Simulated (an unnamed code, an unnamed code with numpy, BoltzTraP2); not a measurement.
## Strain and the band edges of Al2O3 (Corundum)

Aim: how do the band edges of Al2O3 (Corundum) move and split under small strains?

Method: DFT LDA, scalar-relativistic, plane waves, PAW, in the unnamed code.

The experiments to compare with:

For Al2O3, alpha (corundum) (high-purity reference sample), “Multi-petahertz electron interference in Cr:Al2O3 solid-state material” (2018, pmc:5906618) quotes earlier work: band gap (optical band gap of host from absorption) 8.7 eV [literature value quoted for a high-purity sample; optical absorption edge, temperature …].

Most raw output is cut from this account.

## 1. Set-up

Symmetry: R-3c, No. 167, trigonal system. The conventional cell has a = 4.761 Å, b = 4.761 Å, c = 12.996 Å, α = 90.00°, β = 90.00°, γ = 120.00°. Nearest to Al lie 6 O at 1.85 to 1.97 Å. Nearest to O lie 4 Al at 1.85 to 1.97 Å. Farther neighbours and most contacts between anions are not listed.

## 2. Run at the given cell

The cell keeps its given size, so that the results do not carry the functional's error in volume. The ions relax in it.

Contents of input.yaml:

```yaml
crystal:
  lattice:
    - [2.38025, 1.374238, 4.331867]
    - [-2.38025, 1.374238, 4.331867]
    - [0.0, -2.748476, 4.331867]
  atoms:
    - { symbol: Al, position: [0.35216, 0.35216, 0.35216] }
    - { symbol: Al, position: [0.14784, 0.14784, 0.14784] }
    - { symbol: Al, position: [0.64784, 0.64784, 0.64784] }
    - { symbol: Al, position: [0.85216, 0.85216, 0.85216] }
    - { symbol: O, position: [0.55668, 0.94332, 0.25] }
    - { symbol: O, position: [0.25, 0.55668, 0.94332] }
    - { symbol: O, position: [0.94332, 0.25, 0.55668] }
    - { symbol: O, position: [0.44332, 0.05668, 0.75] }
    - { symbol: O, position: [0.75, 0.44332, 0.05668] }
    - { symbol: O, position: [0.05668, 0.75, 0.44332] }
kpoints:
  mp_grid: { grid: [6, 6, 6] }
hamiltonian:
  xc: lda
scf:
  occupations: { method: gaussian, width: 0.02 }
output:
  forces: true
  stress: true
  eigenvalues: true
  populations: true
relax:
  adjacent_minimum: "off"
  f_tol: 0.001
  max_steps: 60
```

On the command line:

```console
> dft run input.yaml --threads 4 --pin off --max-ram 16384MiB --backend cpu --events-out ev --progress --plain --runs-dir out
```

Elapsed: 10 s, on 4 threads of Arm Neoverse N1, shared host; peak memory 0.42 GiB.

No atom moved by 0.005 Å in the relaxation.

This step gave:

```
free energy                         : -5399.8269 eV
pressure                            : -5.238 GPa
energy per atom                     : -539.9827 eV
volume per atom                     : 8.502 Å³
VBM k                               : 0, 0, 0
CBM k                               : 0, 0, 0
gap on the ground-state mesh        : 6.179 eV
direct gap on the ground-state mesh : 6.179 eV
```

## 3. Curvature at the band edges

The curvature is taken from levels at small steps around each extremum, in 13 directions and at two step lengths.

Contents of input.yaml:

```yaml
crystal:
  lattice:
    - [2.3802500188, 1.3742379891, 4.331867]
    - [-2.3802500188, 1.3742379891, 4.331867]
    - [0.0, -2.7484759782, 4.331867]
  atoms:
    - { symbol: Al, position: [0.3520371643, 0.3520371643, 0.3520371643] }
    - { symbol: Al, position: [0.1479628357, 0.1479628357, 0.1479628357] }
    - { symbol: Al, position: [0.6479628357, 0.6479628357, 0.6479628357] }
    - { symbol: Al, position: [0.8520371643, 0.8520371643, 0.8520371643] }
    - { symbol: O, position: [0.5556425398, 0.9443574602, 0.25] }
    - { symbol: O, position: [0.25, 0.5556425398, 0.9443574602] }
    - { symbol: O, position: [0.9443574602, 0.25, 0.5556425398] }
    - { symbol: O, position: [0.4443574602, 0.0556425398, 0.75] }
    - { symbol: O, position: [0.75, 0.4443574602, 0.0556425398] }
    - { symbol: O, position: [0.0556425398, 0.75, 0.4443574602] }
kpoints:
  mp_grid: { grid: [6, 6, 6] }
hamiltonian:
  xc: lda
scf:
  occupations: { method: gaussian, width: 0.01 }
  n_extra_bands: 16
output:
  eigenvalues: true
  eigenstates:
    kpoints:
      - [0.0, 0.0, 0.0]
      - [0.003030628, -0.003030628, 0.0]
      - [0.001749734, 0.001749734, -0.003499468]
      - [0.005515504, 0.005515504, 0.005515504]
      - [0.003380227, -0.000905729, -0.002474498]
      - [0.000905729, -0.003380227, 0.002474498]
      - [0.006043028, 0.001757073, 0.003900051]
      - [-0.001757073, -0.006043028, -0.003900051]
      [... 151 more points cut here ...]
checkpoint:
  read: start.run
  write: ck
  compress: false
  write_wavefunctions: false
  write_every: 100000
```

It took 11 s on 4 threads; peak memory 0.49 GiB; 43 s of CPU time.

This step gave:

| Item | Value |
| --- | --- |
| gap | 6.179 eV |
| least direct gap at the extrema | 6.179 eV |

Principal masses from central differences at 0.008 and 0.03 1/Å; none where several bands meet, where no mass tensor could be fitted or where the gap at the point is too small for a parabola. Band extrema:

```tsv
band	point	k1	k2	k3	valleys in the zone	degeneracy	E - E_VBM (eV)	direct gap there (eV)	m1 (m_e)	m2 (m_e)	m3 (m_e)	DOS mass of one valley (m_e)	conductivity mass (m_e)	non-parabolicity (1/eV)
conduction	Γ	0	0	0	1	1	6.179	6.179	0.382	0.382	0.411	0.392	0.391	-
valence	Γ	0	0	0	1	1	0	6.179	-	-	-	-	-	-
valence	F	0	-0.5	-0.5	3	1	-0.237	9.634	1.02	3.02	13.2	3.44	2.16	-
```

The refined gap is 6.179 eV, within a few meV of the value on the ground-state mesh.

## 4. Strained cell: uniform, +0.5 %

Uniform scaling of the cell gives the volume potentials and the stiffness against it.

The cell differs from the one that the last finished run ended in (a 5.130 → 5.156 Å, b 5.130 → 5.156 Å, c 5.130 → 5.156 Å).

Contents of input.yaml:

```yaml
crystal:
  lattice:
    - [2.3921512689, 1.3811091791, 4.353526335]
    - [-2.3921512689, 1.3811091791, 4.353526335]
    - [0.0, -2.7622183581, 4.353526335]
  atoms:
    - { symbol: Al, position: [0.3520371643, 0.3520371643, 0.3520371643] }
    - { symbol: Al, position: [0.1479628357, 0.1479628357, 0.1479628357] }
    - { symbol: Al, position: [0.6479628357, 0.6479628357, 0.6479628357] }
    - { symbol: Al, position: [0.8520371643, 0.8520371643, 0.8520371643] }
    - { symbol: O, position: [0.5556425398, 0.9443574602, 0.25] }
    - { symbol: O, position: [0.25, 0.5556425398, 0.9443574602] }
    - { symbol: O, position: [0.9443574602, 0.25, 0.5556425398] }
    - { symbol: O, position: [0.4443574602, 0.0556425398, 0.75] }
    - { symbol: O, position: [0.75, 0.4443574602, 0.0556425398] }
    - { symbol: O, position: [0.0556425398, 0.75, 0.4443574602] }
kpoints:
  mp_grid: { grid: [6, 6, 6] }
hamiltonian:
  xc: lda
scf:
  occupations: { method: gaussian, width: 0.01 }
  n_extra_bands: 10
output:
  forces: true
  stress: true
  eigenvalues: true
  eigenstates: { kpoints: [[0.0, 0.0, 0.0], [0.0, 0.0, 0.0]] }
  write_potential: true
  volumetric_format: npy
relax:
  adjacent_minimum: "off"
  f_tol: 0.002
  max_steps: 30
```

It took 9.8 s on 4 threads; peak memory 0.4 GiB.

No atom moved by 0.005 Å in the relaxation.

From the run's Fermi level; bands 1 to 24 are filled. Levels at the listed points:

```tsv
k1	k2	k3	band 22 (eV)	band 23 (eV)	band 24 (eV)	band 25 (eV)	band 26 (eV)	band 27 (eV)
0	0	0	-3.01	-3.01	-2.997	2.997	5.863	7.366
0	0	0	-3.01	-3.01	-2.997	2.997	5.863	7.366
```

The pressure is -8.67 GPa.

## 5. Strained cell: uniform, -0.5 %

The same strain reversed: the difference of the two runs gives the linear term.

The cell differs from the one that the last finished run ended in (a 5.156 → 5.105 Å, b 5.156 → 5.105 Å, c 5.156 → 5.105 Å).

Edit input.yaml of step 4 so:

```diff
@@ -2,5 +2,5 @@
   lattice:
-    - [2.3921512689, 1.3811091791, 4.353526335]
-    - [-2.3921512689, 1.3811091791, 4.353526335]
-    - [0.0, -2.7622183581, 4.353526335]
+    - [2.3683487688, 1.3673667992, 4.310207665]
+    - [-2.3683487688, 1.3673667992, 4.310207665]
+    - [0.0, -2.7347335983, 4.310207665]
   atoms:
```

Elapsed: 7.2 s, on 4 threads; peak memory 0.4 GiB; 27 s of CPU time.

Hardly anything moved in the relaxation; the energy changed by under 0.2 meV an atom.

From the run's Fermi level; bands 1 to 24 are filled. Levels at the listed points:

```tsv
k1	k2	k3	band 22 (eV)	band 23 (eV)	band 24 (eV)	band 25 (eV)	band 26 (eV)	band 27 (eV)
0	0	0	-3.209	-3.209	-3.183	3.183	5.906	7.555
0	0	0	-3.209	-3.209	-3.183	3.183	5.906	7.555
```

The pressure is -1.57 GPa.

## 6. Strained cell: along x, +0.5 %

A stretch along x gives the potentials and stresses for that axis.

The cell differs from the one that the last finished run ended in (a 5.105 → 5.136 Å, b 5.105 → 5.136 Å, c 5.105 → 5.130 Å, γ 55.3 → 55.5°).

Edit input.yaml of step 5 so:

```diff
@@ -2,5 +2,5 @@
   lattice:
-    - [2.3683487688, 1.3673667992, 4.310207665]
-    - [-2.3683487688, 1.3673667992, 4.310207665]
-    - [0.0, -2.7347335983, 4.310207665]
+    - [2.3921512689, 1.3742379891, 4.331867]
+    - [-2.3921512689, 1.3742379891, 4.331867]
+    - [0.0, -2.7484759782, 4.331867]
   atoms:
```

It took 19 s on 4 threads; peak memory 0.46 GiB.

No atom moved by 0.005 Å in the relaxation.

From the run's Fermi level; bands 1 to 24 are filled. Levels at the listed points:

```tsv
k1	k2	k3	band 22 (eV)	band 23 (eV)	band 24 (eV)	band 25 (eV)	band 26 (eV)	band 27 (eV)
0	0	0	-3.103	-3.074	-3.048	3.048	5.852	7.429
0	0	0	-3.103	-3.074	-3.048	3.048	5.852	7.429
```

## 7. Strained cell: along x, -0.5 %

The opposite sign, so that central differences cancel the even orders.

The cell differs from the one that the last finished run ended in (a 5.136 → 5.125 Å, b 5.136 → 5.125 Å, γ 55.5 → 55.1°).

Edit input.yaml of step 6 so:

```diff
@@ -2,4 +2,4 @@
   lattice:
-    - [2.3921512689, 1.3742379891, 4.331867]
-    - [-2.3921512689, 1.3742379891, 4.331867]
+    - [2.3683487688, 1.3742379891, 4.331867]
+    - [-2.3683487688, 1.3742379891, 4.331867]
     - [0.0, -2.7484759782, 4.331867]
```

It took 20 s on 4 threads; peak memory 0.46 GiB.

Hardly anything moved in the relaxation; the energy changed by under 0.2 meV an atom.

From the run's Fermi level; bands 1 to 24 are filled. Levels at the listed points:

```tsv
k1	k2	k3	band 22 (eV)	band 23 (eV)	band 24 (eV)	band 25 (eV)	band 26 (eV)	band 27 (eV)
0	0	0	-3.153	-3.139	-3.122	3.122	5.909	7.484
0	0	0	-3.153	-3.139	-3.122	3.122	5.909	7.484
```

## 8. Strained cell: along z, +0.5 %

A stretch along z gives the potentials and stresses for that axis.

The cell differs from the one that the last finished run ended in (a 5.125 → 5.149 Å, b 5.125 → 5.149 Å, c 5.130 → 5.149 Å).

Edit input.yaml of step 7 so:

```diff
@@ -2,5 +2,5 @@
   lattice:
-    - [2.3683487688, 1.3742379891, 4.331867]
-    - [-2.3683487688, 1.3742379891, 4.331867]
-    - [0.0, -2.7484759782, 4.331867]
+    - [2.3802500188, 1.3742379891, 4.353526335]
+    - [-2.3802500188, 1.3742379891, 4.353526335]
+    - [0.0, -2.7484759782, 4.353526335]
   atoms:
```

Run time: 9.8 s. Hardware: 4 threads; peak memory 0.4 GiB.

From the run's Fermi level; bands 1 to 24 are filled. Levels at the listed points:

```tsv
k1	k2	k3	band 22 (eV)	band 23 (eV)	band 24 (eV)	band 25 (eV)	band 26 (eV)	band 27 (eV)
0	0	0	-3.093	-3.064	-3.064	3.064	5.915	7.416
0	0	0	-3.093	-3.064	-3.064	3.064	5.915	7.416
```

## 9. Strained cell: along z, -0.5 %

The cell differs from the one that the last finished run ended in (a 5.149 → 5.112 Å, b 5.149 → 5.112 Å, c 5.149 → 5.112 Å, α 55.1 → 55.5°, β 55.1 → 55.5°, γ 55.1 → 55.5°).

Edit input.yaml of step 8 so:

```diff
@@ -2,5 +2,5 @@
   lattice:
-    - [2.3802500188, 1.3742379891, 4.353526335]
-    - [-2.3802500188, 1.3742379891, 4.353526335]
-    - [0.0, -2.7484759782, 4.353526335]
+    - [2.3802500188, 1.3742379891, 4.310207665]
+    - [-2.3802500188, 1.3742379891, 4.310207665]
+    - [0.0, -2.7484759782, 4.310207665]
   atoms:
```

Run time: 10 s. Hardware: 4 threads; peak memory 0.4 GiB; 38 s of CPU time.

From the run's Fermi level; bands 1 to 24 are filled. Levels at the listed points:

```tsv
k1	k2	k3	band 22 (eV)	band 23 (eV)	band 24 (eV)	band 25 (eV)	band 26 (eV)	band 27 (eV)
0	0	0	-3.168	-3.168	-3.099	3.099	5.841	7.491
0	0	0	-3.168	-3.168	-3.099	3.099	5.841	7.491
```

## 10. Deformation potentials

Levels of different cells share no zero. Differences between bands need none; single edges are taken against the potential at the nuclei.

This step: DFT LDA, scalar-relativistic, plane waves, PAW (unnamed code with numpy post-processing).

This step gave:

| Quantity | Value |
| --- | --- |
| modulus for uniform scaling (Voigt) | 236.6 GPa |
| conduction volume potential | -11.17 eV, from the electrostatic potential at the nuclei |
| valence volume potential | 1.193 eV, from the electrostatic potential at the nuclei |
| longitudinal constants | 464.1, 464.1, 466.9 GPa, along x, y and z of the run's Cartesian frame, ions relaxed |
| bulk modulus | 236.3 GPa |
| volume deformation potential of the gap | -12.37 eV, dE_gap/dlnV |
| pressure coefficient of the gap | 52.3 meV/GPa |

Central differences at +-0.005; hydro per unit volume strain; mean over a degenerate set; potential at the nuclei: smooth potential under a Gaussian of 0.2 Å, mean over atoms; neither reference gives absolute potentials; axial rows are left out, since a level close to the edge can cross it under strain. Deformation, by row:

```tsv
strain	band	point	kx (Å⁻¹)	ky (Å⁻¹)	kz (Å⁻¹)	dE/d(strain), from the electrostatic potential at the nuclei (eV)	the same from the deepest semicore band (eV)	lowest branch less the mean (eV)	highest branch less the mean (eV)
hydro	conduction	Γ	0	0	0	-11.17	-	-	-
hydro	valence	Γ	0	0	0	1.193	-	-	-
```

One per cent more volume, by uniform scaling, moves the gap of 6.18 eV by -124 meV.

## 11. Summary of results

```json
{
  "modulus for uniform scaling (Voigt)": "236.6 GPa",
  "conduction volume potential": "-11.17 eV, from the electrostatic potential at the nuclei",
  "valence volume potential": "1.193 eV, from the electrostatic potential at the nuclei",
  "longitudinal constants": "464.1, 464.1, 466.9 GPa, along x, y and z of the run's Cartesian frame, ions relaxed",
  "bulk modulus": "236.3 GPa",
  "volume deformation potential of the gap": "-12.37 eV, dE_gap/dlnV",
  "pressure coefficient of the gap": "52.3 meV/GPa"
}
```

In words: The gap changes by -12.37 eV per unit of uniform volume strain, and by 52 meV per GPa of hydrostatic pressure. Uniform shrinking of the cell opens the gap. Differences between bands need no reference. Shifts of a single edge depend on the reference, and the one used here is not absolute. The cell is held at the given size, where this functional leaves a pressure of -5.2 GPa; gaps, masses and elastic constants belong to that cell. Heavy hole masses rest on level differences of a few meV, which the changing plane-wave count disturbs at this cutoff; they can be off by a quarter.

Comparison with the measured values:

| quantity | measured | LDA |
| --- | --- | --- |
| band gap (least gap) (eV) | 8.7 | 6.18 (-2.52 eV) |

Measured values from pmc:5906618 (2018).

**Verdict.** The band gap is off by -2.52 eV: a clear miss. Local and semilocal functionals usually give gaps below the measured ones. An optical gap can lie under the band gap by the exciton's binding. Zero-point and thermal motion shift the measured gap.

[Launcher and loader lines and one remark on files are left out of these logs.]

[Logs are printed without paths, hosts, clocks, repeated set-up lines and the standing remarks that a program may print on its own settings, such as how far it seeks lower states.]

[Hosts, paths, dates, database ids (printed as entryN), source tags and the programs' standing remarks are cut or masked in the printed files.]
